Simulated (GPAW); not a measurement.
**Se K ELNES/XANES of TiSe2 (P-3m1) from DFT**

What does one-electron theory with a core hole give for the Se K edge of TiSe2 (P-3m1)?

Main program and level: GPAW 26.7.0; X-ray absorption from dipole matrix elements to empty bands, plane-wave PAW LDA.

Most raw output is cut from this account.

**1. Starting point**

Symmetry: P-3m1, No. 164, trigonal system. Conventional cell: a = 3.536 Å, b = 3.536 Å, c = 6.004 Å, α = 90.00°, β = 90.00°, γ = 120.00°. Nearest to Se lie 3 Ti at 2.55 Å. Ti has 6 Se at 2.55 Å nearest. Farther neighbours and most contacts between anions are not listed.

As a file:

```cif
data_structure
_symmetry_space_group_name_H-M 'P 1'
_symmetry_Int_Tables_number 1
_cell_length_a 3.5360
_cell_length_b 3.5360
_cell_length_c 6.0040
_cell_angle_alpha 90.000
_cell_angle_beta 90.000
_cell_angle_gamma 120.000
_cell_volume 65.01
loop_
_atom_site_label
_atom_site_type_symbol
_atom_site_fract_x
_atom_site_fract_y
_atom_site_fract_z
_atom_site_occupancy
Se1 Se 0.66667 0.33333 0.74480 1
Se2 Se 0.33333 0.66667 0.25520 1
Ti3 Ti 0.00000 0.00000 0.00000 1
```

**2. The field without a hole**

The ground state comes first: it tells whether the system has a gap, which decides how the excited electron is treated.

scf.py

```python
import numpy as np
from ase import Atoms
from ase.parallel import parprint, paropen
from gpaw import GPAW, PW, FermiDirac, Mixer, MixerDif, setup_paths
from gpaw.test import gen
setup_paths.insert(0, '.')
gen('Se', name='nch1s', xcname='LDA', corehole=(1, 0, 0), write_xml=True)
from gpaw.mpi import world
world.barrier()

atoms = Atoms('Se2Ti',
    cell=[[3.536, 0, 0],
     [-1.768, 3.06226583, 0],
     [0, 0, 6.004]],
    scaled_positions=[[0.66666667, 0.33333333, 0.7448],
     [0.33333333, 0.66666667, 0.2552],
     [0, 0, 0]],
    pbc=True)
atoms.calc = calc = GPAW(legacy_gpaw=True, mode=PW(430, force_complex_dtype=True), xc='LDA', setups={0: 'nch1s'},
    kpts={'size': (8, 8, 4), 'gamma': True}, occupations=FermiDirac(0.05),
    charge=0, mixer=Mixer(0.1, 5, 50), maxiter=150,
    convergence={'density': 0.0001, 'eigenstates': 1e-6}, txt='scf.txt')
energy = atoms.get_potential_energy() + calc.get_reference_energy()
ef = calc.get_fermi_level()
out = dict(energy=energy, fermi=ef, forces=atoms.get_forces().tolist())
parprint(f'all-electron energy {energy:.4f} eV, Fermi level {ef:.4f} eV')
ev = np.array([[calc.get_eigenvalues(k, s) for k in range(len(calc.get_ibz_k_points()))] for s in range(calc.get_number_of_spins())])
out['homo'], out['lumo'], out['counts'] = ev[ev < ef].max(), ev[ev > ef].min(), sorted(set((ev < ef).sum((0, 2)).tolist()))
out['filled'] = (ev[:, 0] < ef).sum(1).tolist()
import json
with paropen('out.json', 'w') as f:
    json.dump(out, f)
```

Command:

```sh
> OMP_NUM_THREADS=1 mpirun -n 4 gpaw python scf.py
```

Elapsed: 6.9 s, on 4 MPI ranks of AMD EPYC 9R14 (Zen 4), shared host; peak memory 0.18 GiB.

The mesh shows no gap, so the system is treated as a metal and the core electron is put at the Fermi level (neutral cell).

**3. Spectrum without a core hole, Se atom 1**

This cheap baseline ignores the attraction of the hole: it shows the absorber's empty states as they are in the ground state. The data set with a hole of occupation 0 only carries the core orbital.

The absorber has 3 Ti at 2.55 Å (pyramidal, site symmetry 3m).

xas.py

```python
import numpy as np
from ase import Atoms
from ase.parallel import parprint, paropen
from gpaw import GPAW, PW, FermiDirac, Mixer, MixerDif, setup_paths
from gpaw.test import gen
setup_paths.insert(0, '.')
gen('Se', name='nch1s', xcname='LDA', corehole=(1, 0, 0), write_xml=True)
from gpaw.mpi import world
world.barrier()

atoms = Atoms('Se2Ti',
    cell=[[3.536, 0, 0],
     [-1.768, 3.06226583, 0],
     [0, 0, 6.004]],
    scaled_positions=[[0.66666667, 0.33333333, 0.7448],
     [0.33333333, 0.66666667, 0.2552],
     [0, 0, 0]],
    pbc=True)
atoms.calc = calc = GPAW(legacy_gpaw=True, mode=PW(430, force_complex_dtype=True), xc='LDA', setups={0: 'nch1s'},
    kpts={'size': (11, 11, 6), 'gamma': True}, occupations=FermiDirac(0.1),
    charge=0, mixer=Mixer(0.1, 5, 50), maxiter=150,
    convergence={'density': 0.0001, 'eigenstates': 1e-6}, txt='scf.txt')
energy = atoms.get_potential_energy() + calc.get_reference_energy()
ef = calc.get_fermi_level()
out = dict(energy=energy, fermi=ef, forces=atoms.get_forces().tolist())
parprint(f'all-electron energy {energy:.4f} eV, Fermi level {ef:.4f} eV')
ev = np.array([[calc.get_eigenvalues(k, s) for k in range(len(calc.get_ibz_k_points()))] for s in range(calc.get_number_of_spins())])
out['homo'], out['lumo'], out['counts'] = ev[ev < ef].max(), ev[ev > ef].min(), sorted(set((ev < ef).sum((0, 2)).tolist()))
out['filled'] = (ev[:, 0] < ef).sum(1).tolist()

from ase.units import Ha
from gpaw.xas import dipole_matrix_elements
nb = int(calc.get_number_of_electrons() / 2) + 47
top, nb = nb, nb + 8 + nb // 12
nscf = calc.fixed_density(kpts={'size': (8, 8, 5), 'gamma': True}, nbands=nb,
    convergence={'bands': top, 'eigenstates': 5e-3}, maxiter=60, txt='nscf.txt')
cell = atoms.cell.array
ops = [cell.T @ U.T @ np.linalg.inv(cell.T) for U in nscf.wfs.kd.symmetry.op_scc]
E = np.arange(-25, 34, 0.1)
fwhm = np.interp(E, [4, 25], [2.33, 3.5])
Y, X, zero, highest = 0, 0, 1e9, 1e9
for spin in range(nscf.get_number_of_spins()):
    wfs = nscf.wfs
    mine = wfs.bd.get_slice()  # this rank's bands
    A = dipole_matrix_elements(wfs.setups[0])
    eps = np.zeros((wfs.kd.nibzkpts, nb))
    d = np.zeros((3, A.shape[1], wfs.kd.nibzkpts, nb), complex)
    for kpt in wfs.kpt_u:
        if kpt.s == spin and 0 in kpt.P_ani:
            eps[kpt.k, mine] = kpt.eps_n * Ha
            d[:, :, kpt.k, mine] = (kpt.weight * wfs.nspins / 2) ** 0.5 * np.inner(A, kpt.P_ani[0])
    world.sum(eps)
    world.sum(d)
    T = np.einsum('amkn,bmkn->abkn', d, d.conj()).real
    T = sum(np.einsum('ai,ijkn,bj->abkn', R, T, R) for R in ops) / len(ops)
    empty = eps > ef
    zero, highest = min(zero, eps[empty].min()), min(highest, eps[:, top - 1].min())
    lines = [(eps, T, empty)] if spin == 0 else lines + [(eps, T, empty)]
for eps, T, empty in lines:
    f = np.einsum('aakn->akn', T).reshape(3, -1)
    x = eps.ravel() - zero
    w = np.interp(x, E, fwhm) / 2.35482
    g = np.exp(-0.5 * ((E[:, None] - x) / w) ** 2) / (w * (2 * np.pi) ** 0.5)
    Y = Y + (f * empty.ravel()) @ g.T
    X = X + (f * ~empty.ravel()) @ g.T
out.update(E=E.round(2).tolist(), xas=Y.tolist(), xes=X.tolist(), zero=zero, valid=highest - zero, nk=len(eps), nb=nb)
for i in range(0, len(E), 10):
    parprint(f'{E[i]:7.2f}', *(f'{v:10.3e}' for v in Y[:, i]))
import json
with paropen('out.json', 'w') as f:
    json.dump(out, f)
```

Command:

```sh
> OMP_NUM_THREADS=1 mpirun -n 4 gpaw python xas.py
```

The job ended after 20 s (4 MPI ranks; peak memory 0.26 GiB; 80 s of CPU time).

The Se K spectrum, Se atom 1, no core hole (energy from the lowest empty level; intensity scaled to a mean of 1 over the first 20 eV; polarised curves are means over the symmetry-equivalent atoms):

```
E (eV)  isotropic  ε ⊥ c  ε ∥ c
 -2.00       0.02   0.02   0.03
 -1.25       0.12   0.10   0.16
 -0.50       0.36   0.33   0.42
  0.25       0.74   0.74   0.75
  1.00       1.09   1.16   0.96
  1.75       1.30   1.42   1.06
  2.50       1.44   1.56   1.20
  3.25       1.39   1.46   1.27
  4.00       0.99   0.98   1.00
  4.75       0.51   0.47   0.59
  5.50       0.34   0.28   0.44
  6.25       0.46   0.39   0.59
  7.00       0.69   0.62   0.84
  7.75       0.92   0.85   1.04
  8.50       1.10   1.06   1.19
  9.25       1.24   1.23   1.27
 10.00       1.34   1.35   1.30
 10.75       1.38   1.40   1.32
 11.50       1.37   1.39   1.31
 12.25       1.29   1.32   1.22
 13.00       1.18   1.24   1.08
 13.75       1.09   1.16   0.96
 14.50       1.02   1.07   0.92
 15.25       0.95   0.97   0.92
 16.00       0.89   0.87   0.93
 16.75       0.85   0.81   0.92
 17.50       0.83   0.80   0.89
 18.25       0.82   0.81   0.84
 19.00       0.81   0.81   0.80
 19.75       0.80   0.80   0.79
 20.50       0.81   0.81   0.80
 21.25       0.84   0.85   0.83
 22.00       0.88   0.89   0.85
 22.75       0.88   0.90   0.85
 23.50       0.85   0.86   0.84
 24.25       0.82   0.82   0.82
 25.00       0.82   0.82   0.83
 25.75       0.86   0.85   0.86
 26.50       0.90   0.91   0.88
 27.25       0.92   0.93   0.89
 28.00       0.91   0.91   0.90
 28.75       0.89   0.88   0.93
 29.50       0.89   0.85   0.96
 30.25       0.91   0.87   1.01
 31.00       0.96   0.91   1.04
 31.75       1.01   0.97   1.08
```

Main maxima below 30 eV (height): 2.8 eV (1.46), 11.0 eV (1.38), 22.4 eV (0.89) and 27.4 eV (0.92). A K edge sees empty p states; the first features are Se p mixed into the empty d states of the Ti neighbours, and the broad ones above probably into the cations' higher empty bands.

The same matrix elements for filled bands give the Se K emission of Se atom 1 (ground-state approximation; energy from the lowest empty level, largest value 1):

```
E (eV)  emission
-24.00      0.00
-23.25      0.00
-22.50      0.00
-21.75      0.00
-21.00      0.00
-20.25      0.00
-19.50      0.00
-18.75      0.00
-18.00      0.00
-17.25      0.00
-16.50      0.00
-15.75      0.00
-15.00      0.00
-14.25      0.00
-13.50      0.00
-12.75      0.00
-12.00      0.00
-11.25      0.00
-10.50      0.00
 -9.75      0.00
 -9.00      0.00
 -8.25      0.00
 -7.50      0.00
 -6.75      0.03
 -6.00      0.12
 -5.25      0.29
 -4.50      0.52
 -3.75      0.73
 -3.00      0.92
 -2.25      1.00
 -1.50      0.86
 -0.75      0.57
  0.00      0.27
  0.75      0.09
  1.50      0.02
  2.25      0.00
  3.00      0.00
```

Emission maxima: -2.4 eV (1.00).

**4. Supercell without a hole, the energy reference**

The photon energy needs a difference of total energies, so the cell and mesh of the coming hole run are first run without a hole.

scf.py: that of step 2 with these lines changed.

```diff
@@ -10,12 +10,18 @@
 
-atoms = Atoms('Se2Ti',
-    cell=[[3.536, 0, 0],
-     [-1.768, 3.06226583, 0],
-     [0, 0, 6.004]],
-    scaled_positions=[[0.66666667, 0.33333333, 0.7448],
-     [0.33333333, 0.66666667, 0.2552],
-     [0, 0, 0]],
+atoms = Atoms('Se6Ti3',
+    cell=[[0, 0, -6.004],
+     [5.304, -3.06226583, 0],
+     [-5.304, -3.06226583, 0]],
+    scaled_positions=[[0.2552, 0, 0.66666667],
+     [0.2552, 0.66666667, 0],
+     [0.2552, 0.33333333, 0.33333333],
+     [0.7448, 0.66666667, 0.66666667],
+     [0.7448, 0.33333333, 0],
+     [0.7448, 0, 0.33333333],
+     [0, 0, 0],
+     [0, 0.66666667, 0.33333333],
+     [0, 0.33333333, 0.66666667]],
     pbc=True)
 atoms.calc = calc = GPAW(legacy_gpaw=True, mode=PW(430, force_complex_dtype=True), xc='LDA', setups={0: 'nch1s'},
-    kpts={'size': (8, 8, 4), 'gamma': True}, occupations=FermiDirac(0.05),
+    kpts={'size': (4, 5, 5), 'gamma': True}, occupations=FermiDirac(0.1),
     charge=0, mixer=Mixer(0.1, 5, 50), maxiter=150,
```

Command:

```sh
> OMP_NUM_THREADS=1 mpirun -n 4 gpaw python scf.py
```

Wall time 41 s (4 MPI ranks); peak memory 0.28 GiB; 2.7 min of CPU time.

Reference energy: -465682.321 eV with the cores included.

**5. Spectrum with XCH, Se atom 1**

The holes are 6.0 Å apart. In GPAW the data set carries the hole's charge, so charge=0 means a charged cell and charge=-1 a neutral one. The excited electron is kept in the cell, where it fills the lowest empty states and screens the hole. After the field has converged, empty bands are computed with the density fixed and the dipole matrix elements are summed.

xas.py: that of step 3 with these lines changed.

```diff
@@ -6,3 +6,3 @@
 setup_paths.insert(0, '.')
-gen('Se', name='nch1s', xcname='LDA', corehole=(1, 0, 0), write_xml=True)
+gen('Se', name='fch1s', xcname='LDA', corehole=(1, 0, 1), write_xml=True)
 from gpaw.mpi import world
@@ -10,13 +10,19 @@
 
-atoms = Atoms('Se2Ti',
-    cell=[[3.536, 0, 0],
-     [-1.768, 3.06226583, 0],
-     [0, 0, 6.004]],
-    scaled_positions=[[0.66666667, 0.33333333, 0.7448],
-     [0.33333333, 0.66666667, 0.2552],
-     [0, 0, 0]],
+atoms = Atoms('Se6Ti3',
+    cell=[[0, 0, -6.004],
+     [5.304, -3.06226583, 0],
+     [-5.304, -3.06226583, 0]],
+    scaled_positions=[[0.2552, 0, 0.66666667],
+     [0.2552, 0.66666667, 0],
+     [0.2552, 0.33333333, 0.33333333],
+     [0.7448, 0.66666667, 0.66666667],
+     [0.7448, 0.33333333, 0],
+     [0.7448, 0, 0.33333333],
+     [0, 0, 0],
+     [0, 0.66666667, 0.33333333],
+     [0, 0.33333333, 0.66666667]],
     pbc=True)
-atoms.calc = calc = GPAW(legacy_gpaw=True, mode=PW(430, force_complex_dtype=True), xc='LDA', setups={0: 'nch1s'},
-    kpts={'size': (11, 11, 6), 'gamma': True}, occupations=FermiDirac(0.1),
-    charge=0, mixer=Mixer(0.1, 5, 50), maxiter=150,
+atoms.calc = calc = GPAW(legacy_gpaw=True, mode=PW(430, force_complex_dtype=True), xc='LDA', setups={0: 'fch1s'},
+    kpts={'size': (4, 5, 5), 'gamma': True}, occupations=FermiDirac(0.1),
+    charge=-1, mixer=Mixer(0.1, 5, 50), maxiter=150,
     convergence={'density': 0.0001, 'eigenstates': 1e-6}, txt='scf.txt')
@@ -32,5 +38,5 @@
 from gpaw.xas import dipole_matrix_elements
-nb = int(calc.get_number_of_electrons() / 2) + 47
+nb = int(calc.get_number_of_electrons() / 2) + 134
 top, nb = nb, nb + 8 + nb // 12
-nscf = calc.fixed_density(kpts={'size': (8, 8, 5), 'gamma': True}, nbands=nb,
+nscf = calc.fixed_density(kpts={'size': (5, 5, 5), 'gamma': True}, nbands=nb,
     convergence={'bands': top, 'eigenstates': 5e-3}, maxiter=60, txt='nscf.txt')
@@ -38,3 +44,3 @@
 ops = [cell.T @ U.T @ np.linalg.inv(cell.T) for U in nscf.wfs.kd.symmetry.op_scc]
-E = np.arange(-25, 34, 0.1)
+E = np.arange(-6, 34, 0.1)
 fwhm = np.interp(E, [4, 25], [2.33, 3.5])
```

Command:

```sh
> OMP_NUM_THREADS=1 mpirun -n 4 gpaw python xas.py
```

The job ended after 2.2 min (4 MPI ranks; peak memory 0.61 GiB; 8.6 min of CPU time).

The Se K spectrum, Se atom 1, excited-electron core hole (neutral cell) (energy from the lowest empty level; intensity scaled to a mean of 1 over the first 20 eV; polarised curves are means over the symmetry-equivalent atoms):

```
E (eV)  isotropic  ε ⊥ c  ε ∥ c
  -2.0       0.02   0.02   0.02
  -1.0       0.14   0.15   0.12
   0.0       0.51   0.57   0.41
   1.0       0.95   1.04   0.77
   2.0       1.23   1.29   1.13
   3.0       1.13   1.12   1.17
   4.0       0.58   0.53   0.68
   5.0       0.34   0.28   0.45
   6.0       0.59   0.51   0.74
   7.0       0.98   0.91   1.12
   8.0       1.31   1.29   1.36
   9.0       1.49   1.52   1.42
  10.0       1.51   1.57   1.39
  11.0       1.42   1.46   1.34
  12.0       1.24   1.28   1.16
  13.0       1.08   1.14   0.97
  14.0       1.00   1.04   0.92
  15.0       0.94   0.94   0.95
  16.0       0.88   0.84   0.96
  17.0       0.83   0.79   0.90
  18.0       0.82   0.81   0.84
  19.0       0.86   0.87   0.84
  20.0       0.92   0.94   0.89
  21.0       0.94   0.95   0.93
  22.0       0.94   0.93   0.95
  23.0       0.94   0.94   0.94
  24.0       0.94   0.95   0.93
  25.0       0.96   0.97   0.96
  26.0       0.99   0.98   1.00
  27.0       1.01   1.00   1.03
  28.0       1.03   1.01   1.06
  29.0       1.04   1.01   1.11
  30.0       1.07   1.02   1.17
  31.0       1.11   1.05   1.22
  32.0       1.15   1.11   1.23
```

Main maxima below 30 eV (height): 2.4 eV (1.26) and 9.6 eV (1.52). 

**6. Reference energy of the cell**

The cell and mesh change for the next run, so it gets a reference energy of its own.

scf.py: that of step 4 with these lines changed.

```diff
@@ -10,18 +10,12 @@
 
-atoms = Atoms('Se6Ti3',
-    cell=[[0, 0, -6.004],
-     [5.304, -3.06226583, 0],
-     [-5.304, -3.06226583, 0]],
-    scaled_positions=[[0.2552, 0, 0.66666667],
-     [0.2552, 0.66666667, 0],
-     [0.2552, 0.33333333, 0.33333333],
-     [0.7448, 0.66666667, 0.66666667],
-     [0.7448, 0.33333333, 0],
-     [0.7448, 0, 0.33333333],
-     [0, 0, 0],
-     [0, 0.66666667, 0.33333333],
-     [0, 0.33333333, 0.66666667]],
+atoms = Atoms('Se2Ti',
+    cell=[[3.536, 0, 0],
+     [-1.768, 3.06226583, 0],
+     [0, 0, 6.004]],
+    scaled_positions=[[0.66666667, 0.33333333, 0.7448],
+     [0.33333333, 0.66666667, 0.2552],
+     [0, 0, 0]],
     pbc=True)
 atoms.calc = calc = GPAW(legacy_gpaw=True, mode=PW(430, force_complex_dtype=True), xc='LDA', setups={0: 'nch1s'},
-    kpts={'size': (4, 5, 5), 'gamma': True}, occupations=FermiDirac(0.1),
+    kpts={'size': (8, 8, 4), 'gamma': True}, occupations=FermiDirac(0.1),
     charge=0, mixer=Mixer(0.1, 5, 50), maxiter=150,
```

Command:

```sh
> OMP_NUM_THREADS=1 mpirun -n 4 gpaw python scf.py
```

Run time: 9.2 s. Hardware: 4 MPI ranks; peak memory 0.18 GiB.

(Continued in part 2 of 2.)

[Logs are printed without paths, hosts, clocks, repeated set-up lines and the standing remarks that a program may print on its own settings, such as how far it seeks lower states.]

[Hosts, paths, dates, database ids (printed as entryN), source tags and the programs' standing remarks are cut or masked in the printed files.]

[Lists of maxima count a maximum above −3 eV only where it reaches 4 % of the highest in the window and stands out from its surroundings by 2 % of it (1.5 % where it reaches 55 %); shoulders and weaker maxima are passed over, and of the rest the first, up to two pre-edge ones and the few strongest are named.]
